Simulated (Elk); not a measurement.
## CdTe: what the settings do to the optical spectrum

Settings are changed, step by step, from a base run on CdTe. The cell comes from an older database entry, whose edges can differ from later determinations, mostly by under a per cent.

Calculated with Elk 11.2.3 (patched build); DFT, LDA, all-electron APW+lo, Dirac cores, scalar-relativistic bands, independent-particle optical response without local fields.

The database entry behind the starting cell differs from later determinations by our own check (an axis about 1.1 % short against later determinations), so it need not match the best structure at ambient conditions.

### Step 1. Set-up

It takes space group F-43m (No. 216, cubic). Conventional cell: a = 6.410 Å, b = 6.410 Å, c = 6.410 Å, α = 90.00°, β = 90.00°, γ = 90.00°. Nearest to Te lie 4 Cd at 2.78 Å. Nearest to Cd lie 4 Te at 2.78 Å. Farther neighbours and most contacts between anions are not listed.

Structure file:

```cif
data_structure
_symmetry_space_group_name_H-M 'P 1'
_symmetry_Int_Tables_number 1
_cell_length_a 4.5326
_cell_length_b 4.5326
_cell_length_c 4.5326
_cell_angle_alpha 60.000
_cell_angle_beta 60.000
_cell_angle_gamma 60.000
_cell_volume 65.84
loop_
_atom_site_label
_atom_site_type_symbol
_atom_site_fract_x
_atom_site_fract_y
_atom_site_fract_z
_atom_site_occupancy
Te1 Te 0.75000 0.75000 0.75000 1
Cd2 Cd 0.00000 0.00000 0.00000 1
```

### Step 2. Ground state

First the ground state: is it a metal or has it a gap?

This step: DFT, LDA, all-electron APW+lo, Dirac cores, scalar-relativistic bands, ground state (Elk 11.2.3 (patched build)).

The input, elk.in:

```
tasks
  0
  120

xctype
  3

nempty
  12

lorbcnd
  .true.

rgkmax
  7.0

swidth
  0.0018375

maxscl
  100

epsengy
  1e-05

sppath
  './'

avec
  0.000000000000 6.056572229426 6.056572229426
  6.056572229426 0.000000000000 6.056572229426
  6.056572229426 6.056572229426 0.000000000000

atoms
  2
  'Te.in'
  1
  0.750000000000 0.750000000000 0.750000000000   0.000 0.000 0.000
  'Cd.in'
  1
  0.000000000000 0.000000000000 0.000000000000   0.000 0.000 0.000

ngridk
  9 9 9
```

The run is started by

```console
OMP_NUM_THREADS=4 elk
```

Numbers of over 12 decimals in the logs are rounded to 6 here.

The program printed:

```text
┌─────────────────────────┐
│ Elk code version 11.2.3 │
└─────────────────────────┘

All units are atomic (Hartree, Bohr, etc.)

┌─────────────────────────────────────────────────┐
│ Ground-state run starting from atomic densities │
└─────────────────────────────────────────────────┘

Lattice vectors :
   0.000000000       6.056572229       6.056572229
   6.056572229       0.000000000       6.056572229
   6.056572229       6.056572229       0.000000000

Reciprocal lattice vectors :
 -0.5187080306      0.5187080306      0.5187080306
[...]
species : 1 (Te)
   atom 1                    :    50.04833832     (  0.4113365475E-03)
  species : 2 (Cd)
   atom 1                    :    46.69213388     (  0.2474913388E-03)
 total in muffin-tins        :    96.74047220
 total calculated charge     :    99.99924085
 total charge                :    100.0000000
 error                       :   0.7591523577E-03

┌──────────────────────────────┐
│ Self-consistent loop stopped │
└──────────────────────────────┘

Warning : core states of species 1 leak from the muffin-tin :   0.4113365475E-03

Warning : core states of species 2 leak from the muffin-tin :   0.2474913388E-03

Wrote STATE.OUT
[key lines of the parts left out:]
total energy                :     -12382.310351166
```

Elapsed: 13 s, on 4 threads of Arm Neoverse V1, shared host; peak memory 0.09 GiB; 46 s of CPU time.

This step gave:

| Quantity | Value |
| --- | --- |
| total energy | -12382 Ha |
| Fermi energy | 3.410 eV |
| DOS at the Fermi level | 5.85e-4 states/eV/cell |
| gap on the k-mesh | 0.6019 eV |
| direct gap on the mesh | 0.6019 eV |

There is a gap, 0.60 eV on this mesh (points off the mesh can give less), so no carriers' term is needed.

### Step 3. Independent particles

The spectrum is a sum over vertical transitions between filled and empty bands at the fixed density, so many empty bands are needed.

This step: DFT, LDA, all-electron APW+lo, Dirac cores, scalar-relativistic bands, independent-particle optical response without local fields (Elk 11.2.3 (patched build)).

elk.in, as its differences from that of step 2:

```diff
@@ -1,4 +1,6 @@
 tasks
-  0
-  120
+  121
+
+optcomp
+  1 1
 
@@ -17,9 +19,7 @@
 swidth
-  0.0018375
+  0.0055124
 
-maxscl
-  100
-
-epsengy
-  1e-05
+wplot
+  400 100 0
+  0.0 0.58799
```

The run is started by

```console
OMP_NUM_THREADS=4 elk
```

The program printed:

```text
┌─────────────────────────────────┐
│ Elk code version 11.2.3 started │
└─────────────────────────────────┘

┌────────────────────┐
│ Current task : 121 │
└────────────────────┘
Info(checkmt): changed muffin-tin radius of species 1 (Te) from   2.6000 to   2.5976
Info(checkmt): changed muffin-tin radius of species 2 (Cd) from   2.6000 to   2.5976

Info(findsymcrys): atomic basis shift (lattice) :
  0.2500000000      0.2500000000      0.2500000000
See GEOMETRY.OUT for new atomic positions

Info(dielectric):
 dielectric tensor written to EPSILON_ij.OUT
 optical conductivity written to SIGMA_ij.OUT
 for components
  i = 1, j = 1

┌──────────────────┐
│ Elk code stopped │
└──────────────────┘
```

It took 1.3 s on 4 threads; peak memory 0.04 GiB; 5.3 s of CPU time.

Numbers from this step:

| Item | Value |
| --- | --- |
| electronic dielectric constant ε∞, mean over x, y and z (by symmetry where fewer were run) | 12.28 |

The Im ε, E ∥ x has structure finer than the step of the table below, so its rows give means over 0.5 eV, whole bins alone (the curve runs from 0 to 16.0 eV). Peaks (eV: height): 0.60: 6.22, 1.56: 4.71, 3.28: 9.11, 4.24: 16.2, 5.00: 11.4.

Sum at mesh points, not converged in k; values under the direct gap are tails of Lorentzian lines. Im ε, E ∥ x against photon energy; means over each step:

photon energy (eV), Im ε, E ∥ x and a bar:
```
      0.5        3.6 ########
      1.0        1.5 ###
      1.5        3.1 #######
      2.0        4.1 #########
      2.5        6.9 ################
      3.0        7.9 ###################
      3.5        7.5 ##################
      4.0       10.7 ##########################
      4.5       12.4 ##############################
      5.0       10.6 ##########################
      5.5        8.0 ###################
      6.0        7.0 ################
      6.5        5.5 #############
      7.0        3.8 #########
      7.5        3.0 ######
      8.0        2.1 ####
      8.5        1.6 ###
      9.0        1.5 ###
      9.5        1.2 ##
     10.0        1.1 ##
     10.5        1.0 #
     11.0        1.0 #
     11.5        0.9 #
     12.0        0.6 
     12.5        0.7 #
     13.0        0.8 #
     13.5        0.7 #
     14.0        0.6 
     14.5        0.6 
     15.0        0.5 
     15.5        0.4
```

### Step 4. RPA with local fields

Local fields let the induced charge screen the field inside the cell, which as a rule lowers ε, most along directions where the density is uneven.

This step: DFT, LDA, all-electron APW+lo, Dirac cores, scalar-relativistic bands, RPA, optical limit (Elk 11.2.3 (patched build)).

elk.in, as its differences from that of step 3:

```diff
@@ -1,3 +1,9 @@
 tasks
-  121
+  320
+
+fxctype
+  1
+
+gmaxrf
+  2.0
```

The run is started by

```console
OMP_NUM_THREADS=4 elk
```

The program printed:

```text
┌─────────────────────────────────┐
│ Elk code version 11.2.3 started │
└─────────────────────────────────┘

┌────────────────────┐
│ Current task : 320 │
└────────────────────┘
Info(checkmt): changed muffin-tin radius of species 1 (Te) from   2.6000 to   2.5976
Info(checkmt): changed muffin-tin radius of species 2 (Cd) from   2.6000 to   2.5976

Info(findsymcrys): atomic basis shift (lattice) :
  0.2500000000      0.2500000000      0.2500000000
See GEOMETRY.OUT for new atomic positions

Info(tddftlr):
 Dielectric tensor written to EPSILON_TDDFT_ij.OUT
 Inverse written to EPSINV_TDDFT_ij.OUT
 Macroscopic part written to EPSM_TDDFT_ij.OUT
 for components
  i = 1, j = 1

 Faraday angle parameters Δδ and Δβ written to FARADAY.OUT
 MOKE Kerr angle written to KERR_TDDFT.OUT
 Magnetic linear dichroism (MLD) spectrum written to MLD.OUT

 Note that the q-vector is zero and therefore the head of the
 tensor is a 3 × 3 matrix and the wings are 3 × ngrf matrices

┌──────────────────┐
│ Elk code stopped │
└──────────────────┘
```

Elapsed: 4.7 min, on 4 threads; peak memory 0.14 GiB.

This step gave:

| Property | Result |
| --- | --- |
| electronic dielectric constant ε∞, mean over x, y and z (by symmetry where fewer were run) | 11.29 |

The runs together. The Im ε by photon energy; read off at these points:

| photon energy (eV) | base run | RPA with local fields |
| --- | --- | --- |
| 0.00 | 0 | - |
| 0.50 | 4.24 | 4.23 |
| 0.60 | 6.22 | 6.22 |
| 1.00 | 1.19 | 1.16 |
| 1.50 | 3.92 | 3.75 |
| 2.00 | 3.23 | 2.95 |
| 2.44 | 7.62 | 7.06 |
| 2.50 | 7.38 | 6.86 |
| 3.00 | 8.28 | 7.34 |
| 3.28 | 9.11 | 8.09 |
| 3.50 | 6.74 | 5.95 |
| 4.00 | 10.3 | 7.64 |
| 4.24 | 16.2 | 12.7 |
| 4.28 | 15.9 | 12.8 |
| 4.50 | 12.3 | 10.5 |
| 5.00 | 11.4 | 9.06 |
| 5.50 | 7.50 | 6.63 |
| 6.00 | 7.23 | 5.66 |
| 6.50 | 5.39 | 4.64 |
| 7.00 | 3.67 | 3.50 |
| 7.50 | 2.97 | 3.24 |
| 8.00 | 2.15 | 2.33 |
| 8.50 | 1.66 | 1.69 |
| 9.00 | 1.51 | 1.45 |
| 9.50 | 1.19 | 1.19 |
| 10.00 | 1.19 | 1.24 |
| 10.50 | 1.02 | 0.927 |
| 11.00 | 0.983 | 0.944 |
| 11.50 | 0.910 | 1.02 |
| 12.00 | 0.593 | 0.665 |
| 12.50 | 0.719 | 0.686 |
| 13.00 | 0.822 | 0.797 |
| 13.50 | 0.733 | 0.684 |
| 14.00 | 0.638 | 0.574 |
| 14.50 | 0.555 | 0.582 |
| 15.00 | 0.457 | 0.486 |
| 15.50 | 0.432 | 0.414 |

ε∞ goes from 12.3 to 11.3, at 21 times the base run's time with the bands' step included (this step alone took 4.7 min, against 1.3 s).

### Step 5. Bootstrap kernel

A long-range kernel whose strength is iterated with ε.

This step: DFT, LDA, all-electron APW+lo, Dirac cores, scalar-relativistic bands, linear-response TDDFT with the bootstrap kernel, optical limit (Elk 11.2.3 (patched build)).

elk.in, as its differences from that of step 4:

```diff
@@ -4,3 +4,3 @@
 fxctype
-  1
+  210
```

The run is started by

```console
OMP_NUM_THREADS=4 elk
```

The program printed:

```text
┌─────────────────────────────────┐
│ Elk code version 11.2.3 started │
└─────────────────────────────────┘

┌────────────────────┐
│ Current task : 320 │
└────────────────────┘
Info(checkmt): changed muffin-tin radius of species 1 (Te) from   2.6000 to   2.5976
Info(checkmt): changed muffin-tin radius of species 2 (Cd) from   2.6000 to   2.5976

Info(findsymcrys): atomic basis shift (lattice) :
  0.2500000000      0.2500000000      0.2500000000
See GEOMETRY.OUT for new atomic positions
Info(tddftlr): done 10 bootstrap iterations
 head of matrix v⁻¹⸍² f_xc v⁻¹⸍² :   0.7529287810E-01
  multiplied by -4π gives α :  -0.9461582108

Info(tddftlr):
 Dielectric tensor written to EPSILON_TDDFT_ij.OUT
 Inverse written to EPSINV_TDDFT_ij.OUT
 Macroscopic part written to EPSM_TDDFT_ij.OUT
 for components
  i = 1, j = 1

 Faraday angle parameters Δδ and Δβ written to FARADAY.OUT
 MOKE Kerr angle written to KERR_TDDFT.OUT
 Magnetic linear dichroism (MLD) spectrum written to MLD.OUT

 Note that the q-vector is zero and therefore the head of the
 tensor is a 3 × 3 matrix and the wings are 3 × ngrf matrices

┌──────────────────┐
│ Elk code stopped │
└──────────────────┘
```

It took 4.5 min on 4 threads; peak memory 0.15 GiB.

Numbers from this step:

- electronic dielectric constant ε∞, mean over x, y and z (by symmetry where fewer were run): 12.06

The Im ε has structure finer than the step of the table below, so its rows give means over 0.5 eV, whole bins alone (the curve runs from 0.0400 to 16.0 eV). Peaks (eV: height): RPA with local fields 0.60: 6.22, 1.56: 4.54, 2.44: 7.06, 3.28: 8.09, 4.28: 12.8, 5.04: 9.28; bootstrap kernel 0.60: 7.00, 1.56: 5.11, 2.24: 7.84, 3.28: 8.60, 4.24: 13.4, 5.04: 9.25.

The runs together. Im ε against photon energy; means over each step:

| photon energy (eV) | RPA with local fields | bootstrap kernel |
| --- | --- | --- |
| 0.5 | 3.60 | 4.08 |
| 1.0 | 1.50 | 1.64 |
| 1.5 | 3.01 | 3.38 |
| 2.0 | 3.76 | 4.29 |
| 2.5 | 6.34 | 6.96 |
| 3.0 | 7.03 | 7.63 |
| 3.5 | 6.61 | 6.97 |
| 4.0 | 8.17 | 8.88 |
| 4.5 | 10.3 | 10.3 |
| 5.0 | 8.60 | 8.56 |
| 5.5 | 6.79 | 6.55 |
| 6.0 | 5.54 | 5.41 |
| 6.5 | 4.95 | 4.79 |
| 7.0 | 3.66 | 3.53 |
| 7.5 | 3.12 | 3.02 |
| 8.0 | 2.23 | 2.16 |
| 8.5 | 1.66 | 1.62 |
| 9.0 | 1.45 | 1.42 |
| 9.5 | 1.26 | 1.24 |
| 10.0 | 1.13 | 1.11 |
| 10.5 | 0.900 | 0.893 |
| 11.0 | 0.936 | 0.932 |
| 11.5 | 1.00 | 0.991 |
| 12.0 | 0.682 | 0.672 |
| 12.5 | 0.671 | 0.667 |
| 13.0 | 0.763 | 0.759 |
| 13.5 | 0.682 | 0.678 |
| 14.0 | 0.575 | 0.573 |
| 14.5 | 0.571 | 0.570 |
| 15.0 | 0.500 | 0.496 |
| 15.5 | 0.438 | 0.436 |

Against “RPA with local fields”: ε∞ goes from 11.3 to 12.1, at about the same cost with the bands' step included (this step alone took 4.5 min, against 4.7 min).

### Step 6. Ground state with PBE

The potential changes, so the ground state is converged anew from the last density.

This step: DFT, PBE, all-electron APW+lo, Dirac cores, scalar-relativistic bands, ground state (Elk 11.2.3 (patched build)).

elk.in, as its differences from that of step 5:

```diff
@@ -1,15 +1,7 @@
 tasks
-  320
-
-fxctype
-  210
-
-gmaxrf
-  2.0
-
-optcomp
-  1 1
+  1
+  120
 
 xctype
-  3
+  20
 
@@ -25,7 +17,9 @@
 swidth
-  0.0055124
+  0.0018375
 
-wplot
-  400 100 0
-  0.0 0.58799
+maxscl
+  100
+
+epsengy
+  1e-05
```

The run is started by

```console
OMP_NUM_THREADS=4 elk
```

The program printed:

```text
    -15050.251222653
 xc potential                :     -427.62049297826
 exchange                    :     -325.41835546167
 correlation                 :     -5.381898
 electron entropic           :    -0.39968524748193E-06
 total energy                :     -12390.001376820

Density of states at Fermi energy :   0.1559935480E-01
 (states/Hartree/unit cell)

Estimated indirect band gap :   0.2219583516E-01
 from k-point 1 to k-point 1
Estimated direct band gap   :   0.2219583516E-01
 at k-point 1

Charges :
[...]
species : 1 (Te)
   atom 1                    :    50.05172704     (  0.4090681963E-03)
  species : 2 (Cd)
   atom 1                    :    46.68007932     (  0.2474706133E-03)
 total in muffin-tins        :    96.73180636
 total calculated charge     :    99.99921856
 total charge                :    100.0000000
 error                       :   0.7814362618E-03

┌──────────────────────────────┐
│ Self-consistent loop stopped │
└──────────────────────────────┘

Warning : core states of species 1 leak from the muffin-tin :   0.4090681963E-03

Warning : core states of species 2 leak from the muffin-tin :   0.2474706133E-03

Wrote STATE.OUT
[key lines of the parts left out:]
total energy                :     -12392.945075543
```

Run time: 18 s. Hardware: 4 threads; peak memory 0.1 GiB; 62 s of CPU time.

Numbers from this step:

```
total energy           : -12393 Ha
Fermi energy           : 3.833 eV
DOS at the Fermi level : 4.98e-5 states/eV/cell
gap on the k-mesh      : 0.8494 eV
direct gap on the mesh : 0.8494 eV
```

With PBE the gap on the mesh is 0.85 eV, against 0.60 eV in the first ground state.

### Step 7. Functional PBE

Another local or semilocal functional on the same cell shows how much of the result is the choice of functional.

This step: DFT, PBE, all-electron APW+lo, Dirac cores, scalar-relativistic bands, independent-particle optical response without local fields (Elk 11.2.3 (patched build)).

elk.in, as its differences from that of step 6:

```diff
@@ -1,4 +1,6 @@
 tasks
-  1
-  120
+  121
+
+optcomp
+  1 1
 
@@ -17,9 +19,7 @@
 swidth
-  0.0018375
+  0.0055124
 
-maxscl
-  100
-
-epsengy
-  1e-05
+wplot
+  400 100 0
+  0.0 0.58799
```

The run is started by

```console
OMP_NUM_THREADS=4 elk
```

The program printed:

```text
┌─────────────────────────────────┐
│ Elk code version 11.2.3 started │
└─────────────────────────────────┘

Info(readinput): the functional depends on the density's gradient
 muffin-tin radial points multiplied by    2.00000
 (not where nrmtscf is given)

┌────────────────────┐
│ Current task : 121 │
└────────────────────┘
Info(checkmt): changed muffin-tin radius of species 1 (Te) from   2.6000 to   2.5976
Info(checkmt): changed muffin-tin radius of species 2 (Cd) from   2.6000 to   2.5976

Info(findsymcrys): atomic basis shift (lattice) :
  0.2500000000      0.2500000000      0.2500000000
See GEOMETRY.OUT for new atomic positions

Info(dielectric):
 dielectric tensor written to EPSILON_ij.OUT
 optical conductivity written to SIGMA_ij.OUT
 for components
  i = 1, j = 1

┌──────────────────┐
│ Elk code stopped │
└──────────────────┘
```

Elapsed: 1.4 s, on 4 threads; peak memory 0.04 GiB; 6.2 s of CPU time.

This step gave:

| Property | Result |
| --- | --- |
| electronic dielectric constant ε∞, mean over x, y and z (by symmetry where fewer were run) | 9.742 |

The Im ε has structure finer than the step of the table below, so its rows give means over 0.5 eV, whole bins alone (the curve runs from 0 to 16.0 eV). Peaks (eV: height): base run 0.60: 6.22, 1.56: 4.71, 3.28: 9.11, 4.24: 16.2, 5.00: 11.4; functional PBE 0.84: 3.29, 1.76: 4.08, 3.44: 8.81, 4.36: 15.6, 5.12: 11.3.

The runs together. The Im ε by photon energy; means over each step:

| photon energy (eV) | base run | functional PBE |
| --- | --- | --- |
| 0.5 | 3.60 | 0.769 |
| 1.0 | 1.53 | 1.97 |
| 1.5 | 3.13 | 1.88 |
| 2.0 | 4.08 | 2.93 |
| 2.5 | 6.88 | 6.35 |
| 3.0 | 7.91 | 6.92 |
| 3.5 | 7.48 | 7.76 |
| 4.0 | 10.7 | 8.49 |
| 4.5 | 12.4 | 13.5 |
| 5.0 | 10.6 | 10.3 |
| 5.5 | 8.03 | 8.78 |
| 6.0 | 6.99 | 7.11 |
| 6.5 | 5.54 | 5.80 |
| 7.0 | 3.84 | 4.00 |
| 7.5 | 3.02 | 3.25 |
| 8.0 | 2.12 | 2.24 |
| 8.5 | 1.64 | 1.70 |
| 9.0 | 1.54 | 1.56 |
| 9.5 | 1.24 | 1.32 |
| 10.0 | 1.11 | 1.15 |
| 10.5 | 0.966 | 0.933 |
| 11.0 | 0.990 | 0.983 |
| 11.5 | 0.892 | 0.950 |
| 12.0 | 0.611 | 0.638 |
| 12.5 | 0.721 | 0.715 |
| 13.0 | 0.803 | 0.783 |
| 13.5 | 0.714 | 0.713 |
| 14.0 | 0.628 | 0.630 |
| 14.5 | 0.552 | 0.556 |
| 15.0 | 0.466 | 0.472 |
| 15.5 | 0.435 | 0.433 |

ε∞ goes from 12.3 to 9.74, at 1.3 times the base run's time with the bands' step included (this step alone took 1.4 s, against 1.3 s).

### Step 8. Ground state with TB-mBJ

This step: DFT, mBJ, all-electron APW+lo, Dirac cores, scalar-relativistic bands, ground state (Elk 11.2.3 (patched build)).

elk.in, as its differences from that of step 7:

```diff
@@ -1,9 +1,10 @@
 tasks
-  121
-
-optcomp
-  1 1
+  1
+  120
 
 xctype
-  20
+  100 208 12
+
+metagga
+  .true.
 
@@ -19,7 +20,9 @@
 swidth
-  0.0055124
+  0.0018375
 
-wplot
-  400 100 0
-  0.0 0.58799
+maxscl
+  100
+
+epsengy
+  1e-05
```

The run is started by

```console
OMP_NUM_THREADS=4 elk
```

The program printed:

```text
ation                 :      0.000000
 electron entropic           :    -0.42029671920491E-07
 total energy                :     -12055.565914957

Density of states at Fermi energy :   0.1229431865E-02
 (states/Hartree/unit cell)

Estimated indirect band gap :   0.3157807210E-01
 from k-point 1 to k-point 1
Estimated direct band gap   :   0.3157807210E-01
 at k-point 1

Charges :
 core                        :    66.00000000
 valence                     :    34.00000000
 interstitial                :    3.266809533
[...]
species : 2 (Cd)
   atom 1                    :    46.61262818     (  0.2330400741E-03)
 total in muffin-tins        :    96.79928484
 total calculated charge     :    99.99918684
 total charge                :    100.0000000
 error                       :   0.8131597944E-03

Tran-Blaha '09 constant c :    1.242597222

┌──────────────────────────────┐
│ Self-consistent loop stopped │
└──────────────────────────────┘

Warning : core states of species 1 leak from the muffin-tin :   0.3940498443E-03

Warning : core states of species 2 leak from the muffin-tin :   0.2330400741E-03

Wrote STATE.OUT
[key lines of the parts left out:]
total energy                :     -12061.613998664
```

The job ended after 81 s (4 threads; peak memory 0.22 GiB; 4.7 min of CPU time).

This step gave:

- Fermi energy: 4.613 eV
- DOS at the Fermi level: 2.05e-9 states/eV/cell
- gap on the k-mesh: 2.025 eV
- direct gap on the mesh: 2.025 eV

With TB-mBJ the gap on the mesh is 2.03 eV, against 0.60 eV in the first ground state.

[end of part 1 of 2]

[Machine, clock and banner lines and Python warnings are left out of the logs.]

[Logs are printed without paths, hosts, clocks, repeated set-up lines and the standing remarks that a program may print on its own settings, such as how far it seeks lower states.]

[Hosts, paths, dates, database ids (printed as entryN), source tags and the programs' standing remarks are cut or masked in the printed files.]
